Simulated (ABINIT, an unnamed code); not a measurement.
# GeS (Pnma): G0W0 with ABINIT, start to end, part 3 of 3

Aim: the G0W0 gap of GeS (Pnma) on PBE, step by step.

ABINIT 10.8.3; PBE and many-body steps on it, plane waves. Known limits of the many-body steps: not at the basis limit; no spin-orbit coupling; coarse k mesh.

So far. Step 3 (Bands along the symmetry lines): The gap is 1.130 eV, as in the run before at this level. Step 4 (Empty states on the mesh, 1×4×4 mesh, 211 bands): On this mesh the gap is 1.130 eV.

**5. Screening, 1×4×4 mesh, 193 bands, screening to 176.9 eV**

The RPA dielectric matrix is built and inverted for each q.

This step: RPA screening on PBE, plane waves, norm-conserving pseudopotentials.

Contents of run.abi:

```
acell 3*1.0 Angstrom
rprim 
  10.481000000000 0.000000000000 0.000000000000
  0.000000000000 3.646000000000 0.000000000000
  0.000000000000 0.000000000000 4.299000000000
ntypat 2
znucl 32 16
natom 8
typat 1 1 1 1 2 2 2 2
xred 
  0.122100000000 0.250000000000 0.127700000000
  0.377900000000 0.750000000000 0.627700000000
  0.622100000000 0.250000000000 0.372300000000
  0.877900000000 0.750000000000 0.872300000000
  0.849500000000 0.250000000000 0.502300000000
  0.650500000000 0.750000000000 0.002300000000
  0.349500000000 0.250000000000 0.997700000000
  0.150500000000 0.750000000000 0.497700000000
pp_dirpath "pseudos"
pseudos "Ge.upf, S.upf"
ecut 56
ngkpt 1 4 4
nshiftk 1
shiftk 0 0 0
kptopt 1
chksymbreak 0
istwfk *1
occopt 1
irdwfk 1
optdriver 3
nband 193
ecuteps 6.5
inclvkb 2
awtr 1
symchi 1
indata_prefix "in"
outdata_prefix "out"
tmpdata_prefix "tmp"
```

The run is started by

```bash
OMP_NUM_THREADS=1 mpirun -n 8 abinit run.abi > log
```

Numbers of over 12 decimals in the logs are rounded to 6 here.

Output:

```text
.Version 10.8.3 of ABINIT. v10.8.2 released Aug 2026.

 Symmetries : space group Pn m a (# 62); Bravais oP (primitive ortho.)
[... echo of the input left out ...]
== DATASET  1 ==================================================================
-   mpi_nproc: 8, omp_nthreads: 1 (-1 if OMP is not activated)

--- !DatasetInfo
iteration_state: {dtset: 1, }
dimensions: {natom: 8, nkpt: 9, mband: 193, nsppol: 1, nspinor: 1, nspden: 1, mpw: 22228, }
cutoff_energies: {ecut:  56.0, pawecutdg:  -1.0, }
electrons: {nelect:   1.12000000E+02, charge:   0.00000000E+00, occopt:   1.00000000E+00, tsmear:   1.00000000E-02, }

 SCREENING: Calculation of the susceptibility and dielectric matrices

 Based on a program developped by R.W. Godby, V. Olevano, G. Onida, and L. Reining.
 Incorporated in ABINIT by V. Olevano, G.-M. Rignanese, and M. Torrent.
.Using double precision arithmetic ; gwpc =  8

[... cell and pseudopotentials left out ...]
--------------------------------------------------------------------------------

 ==== K-mesh for the wavefunctions ====
 Number of points in the irreducible wedge :     9
[... list of points left out ...]
 Together with  8 symmetry operations and time-reversal symmetry
 yields    16 points in the full Brillouin Zone.

 ==== Q-mesh for the screening function ====
 Number of points in the irreducible wedge :     9
[... list of points left out ...]
 Together with  8 symmetry operations and time-reversal symmetry
 yields    16 points in the full Brillouin Zone.

 setmesh: FFT mesh size selected  =    90x   32x   40
          total number of points  =       115200

 vcoul_init : cutoff-mode = AUXILIARY_FUNCTION
 q-points for optical limit:   1
     1)      0.000010    0.000020    0.000030

- screening: taking advantage of time-reversal symmetry
- Maximum band index for partially occupied states nbvw = 56
- Remaining bands to be divided among processors   nbcw = 137
- Number of bands treated by each node ~17

 Number of electrons calculated from density =  112.0000; Expected =  112.0000
 average of density, n =  0.101026
 r_s =    1.3320
 omega_plasma =   30.6601 [eV]

 calculating chi0 at frequencies [eV] :
  1    0.000000E+00    0.000000E+00
  2    0.000000E+00    3.066005E+01

--------------------------------------------------------------------------------
  q-point number  1        q = ( 0.000000, 0.000000, 0.000000) [r.l.u.]
--------------------------------------------------------------------------------
[... chi0 elements left out ...]
 For q-point:  0.000010 0.000020 0.000030
  dielectric constant =  11.8220
  dielectric constant without local fields =  13.6783

  Average fulfillment of the sum rule on Im[epsilon] for q-point    1 :     33.91  [%]
[... wings left out ...]
  q-point number  2        q = ( 0.000000, 0.250000, 0.000000) [r.l.u.]
--------------------------------------------------------------------------------
[... chi0 elements left out ...]
  Average fulfillment of the sum rule on Im[epsilon] for q-point    2 :     35.18  [%]

 [... 7 further q-points ...]
```

Numbers from this step:

| Quantity | Value |
| --- | --- |
| ε∞ with local fields, on this mesh, along the program's q direction | 11.82 |
| the same without local fields | 13.68 |
| plasma frequency | 30.66 eV |
| plane waves in the screening matrix | 865 |

Local fields lower ε∞ by 14 %. On a Γ-centred mesh this coarse the value itself is usually too large, while a short band sum pulls it down.

**6. Self-energy, 1×4×4 mesh, 193 bands, screening to 176.9 eV**

The self-energy is evaluated for the states that the input lists, and the levels follow from it, in one-shot runs by the linearised quasiparticle equation.

This step: G0W0 on PBE, plane waves, norm-conserving pseudopotentials.

run.abi, as its differences from that of step 5:

```diff
@@ -29,8 +29,15 @@
 irdwfk 1
-optdriver 3
+optdriver 4
 nband 193
+gwcalctyp 0
+ecutsigx 56
+symsigma 1
+nkptgw 1
+kptgw 
+  0.0000000000 0.0000000000 0.0000000000
+bdgw 
+  55 58
 ecuteps 6.5
-inclvkb 2
-awtr 1
-symchi 1
+irdscr 1
+ppmodel 1
 indata_prefix "in"
```

Output:

```text
.Version 10.8.3 of ABINIT. v10.8.2 released Aug 2026.

 Symmetries : space group Pn m a (# 62); Bravais oP (primitive ortho.)
[... echo of the input left out ...]
== DATASET  1 ==================================================================
-   mpi_nproc: 8, omp_nthreads: 1 (-1 if OMP is not activated)

--- !DatasetInfo
iteration_state: {dtset: 1, }
dimensions: {natom: 8, nkpt: 9, mband: 193, nsppol: 1, nspinor: 1, nspden: 1, mpw: 22228, }
cutoff_energies: {ecut:  56.0, pawecutdg:  -1.0, }
electrons: {nelect:   1.12000000E+02, charge:   0.00000000E+00, occopt:   1.00000000E+00, tsmear:   1.00000000E-02, }

 SIGMA: Calculation of the GW corrections

 Based on a program developped by R.W. Godby, V. Olevano, G. Onida, and L. Reining.
 Incorporated in ABINIT by V. Olevano, G.-M. Rignanese, and M. Torrent.
.Using double precision arithmetic ; gwpc =  8

[... cell and pseudopotentials left out ...]
--------------------------------------------------------------------------------

 ==== K-mesh for the wavefunctions ====
 Number of points in the irreducible wedge :     9
[... list of points left out ...]
 Together with  8 symmetry operations and time-reversal symmetry
 yields    16 points in the full Brillouin Zone.

 ==== Q-mesh for screening function ====
 Number of points in the irreducible wedge :     9
[... list of points left out ...]
 Together with  8 symmetry operations and time-reversal symmetry
 yields    16 points in the full Brillouin Zone.

 vcoul_init : cutoff-mode = AUXILIARY_FUNCTION
 q-points for optical limit:   1
     1)      0.000010    0.000020    0.000030
 setmesh: FFT mesh size selected  =   144x   50x   60
          total number of points  =       432000

 Number of electrons calculated from density =  112.0000; Expected =  112.0000
 average of density, n =  0.101026
 r_s =    1.3320
 omega_plasma =   30.6601 [eV]

 === KS Band Gaps ===
  >>>> For spin  1
   Minimum direct gap =   1.1304 [eV], located at k-point      :   0.0000  0.0000  0.0000
   Fundamental gap    =   1.1304 [eV], Top of valence bands at :   0.0000  0.0000  0.0000
                                       Bottom of conduction at :   0.0000  0.0000  0.0000
 SIGMA fundamental parameters:
 PLASMON POLE MODEL  1
 number of plane-waves for SigmaX                22179
 number of plane-waves for SigmaC and W            865
 number of plane-waves for wavefunctions         22179
 number of bands                                   193
 number of independent spin polarizations            1
 number of spinorial components                      1
 number of k-points in IBZ                           9
 number of q-points in IBZ                           9
 number of symmetry operations                       8
 number of k-points in BZ                           16
 number of q-points in BZ                           16
 number of frequencies for dSigma/dE                 9
 frequency step for dSigma/dE [eV]                0.25
 number of omega for Sigma on real axis              0
 max omega for Sigma on real axis  [eV]           0.00
 zcut for avoiding poles [eV]                     0.10

 EPSILON^-1 parameters (SCR file):
 dimension of the eps^-1 matrix on file            865
 dimension of the eps^-1 matrix used               865
 number of plane-waves for wavefunctions         22179
 number of bands                                   193
 number of q-points in IBZ                           9
 number of frequencies                               2
 number of real frequencies                          1
 number of imag frequencies                          1

 matrix elements of self-energy operator (all in [eV])

 Perturbative Calculation

--- !SelfEnergy_ee
iteration_state: {dtset: 1, }
kpoint     : [   0.000,    0.000,    0.000, ]
spin       : 1
KS_gap     :    1.130
QP_gap     :    1.698
Delta_QP_KS:    0.567
data: !SigmaeeData |
     Band     E0 <VxcDFT>   SigX SigC(E0)      Z dSigC/dE  Sig(E)    E-E0       E
       55   4.585 -12.822 -15.084   1.941   0.773  -0.293 -13.070  -0.248   4.337
       56   5.425 -13.493 -15.301   1.632   0.775  -0.291 -13.629  -0.136   5.289
       57   6.555 -11.378  -7.293  -3.541   0.794  -0.260 -10.947   0.431   6.987
       58   8.006 -11.106  -6.967  -3.636   0.795  -0.258 -10.706   0.400   8.406

== END DATASET(S) ==============================================================
================================================================================

 -outvars: echo values of variables after computation  --------
           etotal      0.0000000000E+00
            nband         193
             nkpt           9
          spgroup          62
 [... the other variables as echoed above ...]

 Calculation completed.
```

This step gave:

* G0W0 gap on the points computed: 1.698 eV
* starting gap on the mesh: 1.130 eV
* k of the valence top: 0, 0, 0
* k of the conduction bottom: 0, 0, 0
* Z at the valence top: 0.775
* Z at the conduction bottom: 0.794
* least direct G0W0 gap on the computed points: 1.698 eV

The gap on the mesh goes from 1.13 eV to 1.70 eV, a correction of +0.57 eV.

Limits: finite bands, cutoff and mesh; no spin-orbit coupling; coarse k mesh. v1 is the top filled band, c1 the lowest empty one. The levels before and after the correction (eV, zero at the valence-band top of each column):

```tsv
	conduction bottom	valence top
Kohn-Sham	1.13	0.00
G0W0	1.70	0.00
```

```tsv
	level	energy (eV)
Kohn-Sham	Γ v2	-0.840
Kohn-Sham	Γ v1	0.000
Kohn-Sham	Γ c1	1.130
Kohn-Sham	Γ c2	2.581
G0W0	Γ v2	-0.952
G0W0	Γ v1	0.000
G0W0	Γ c1	1.698
G0W0	Γ c2	3.117
```

**8. What came out**

| Item | Value |
| --- | --- |
| PBE gap | 1.13 eV, direct |
| G0W0 gap on the mesh | 1.70 eV |
| GW settings | 1×4×4 mesh, 193 bands, screening to 176.9 eV, Godby-Needs plasmon pole |
| known limits | not at the basis limit; no spin-orbit coupling; coarse k mesh |

**Reading.** G0W0 moves the gap on the mesh from 1.13 eV to 1.70 eV (+0.57 eV), with Z of 0.78 and 0.79 at the edges. Local fields lower the RPA ε∞ on this mesh from 13.68 to 11.82; a Γ-centred mesh this coarse tends to raise both, most where the direct gap is narrow, while a short band sum lowers them. Only 1 of the mesh's irreducible points was corrected, so a valley elsewhere could overtake. Against experiment, by G0W0@PBE: the direct gap of 1.70 eV lies −0.08 eV from the measured 1.78 eV (exciton, 5 K, 2021); the direct gap of 1.70 eV lies −0.08 eV from the measured 1.778 eV (exciton, 0 K, encapsulated, 2023). An exciton line or allowed optical edge lies below the quasiparticle gap by the binding energy; a forbidden edge can push the onset above it. The calculation has static nuclei and no excitons; a measured gap holds zero-point and thermal motion, which mostly lowers it. Bands and cutoff are finite, so the gap is not at the basis limit. The miss can reach some tenths of an eV and take either sign; the mesh is an error of its own. In the G0W0 run levels were corrected at 1 k point alone, so a gap called «on the mesh» is the least over those, and an edge elsewhere would be missed. The 1×4×4 mesh is coarse for this cell, which bears on the long-range parts of exchange and screening. The many-body steps are scalar-relativistic: spin-orbit coupling is not in them.

[Paths, hosts, dates, memory and timing lines, banners, echoed tables and standing remarks are left out of the program output.]

[Logs are printed without paths, hosts, clocks, repeated set-up lines and the standing remarks that a program may print on its own settings, such as how far it seeks lower states.]

[Runs of the session that timed out or met a known fault of the program may be left out.]

[Hosts, paths, dates, database ids (printed as entryN), source tags and the programs' standing remarks are cut or masked in the printed files.]

[G0W0 gaps are taken among the corrected bands and points alone; a level outside them can change the order at an edge.]

[Where the unnamed code stands beside ABINIT at settings called matched, ABINIT's density can come from a denser mesh and the files from another edition; pairs whose starting gaps differed by over 0.03 eV were left out, so agreement reads better than it is.]
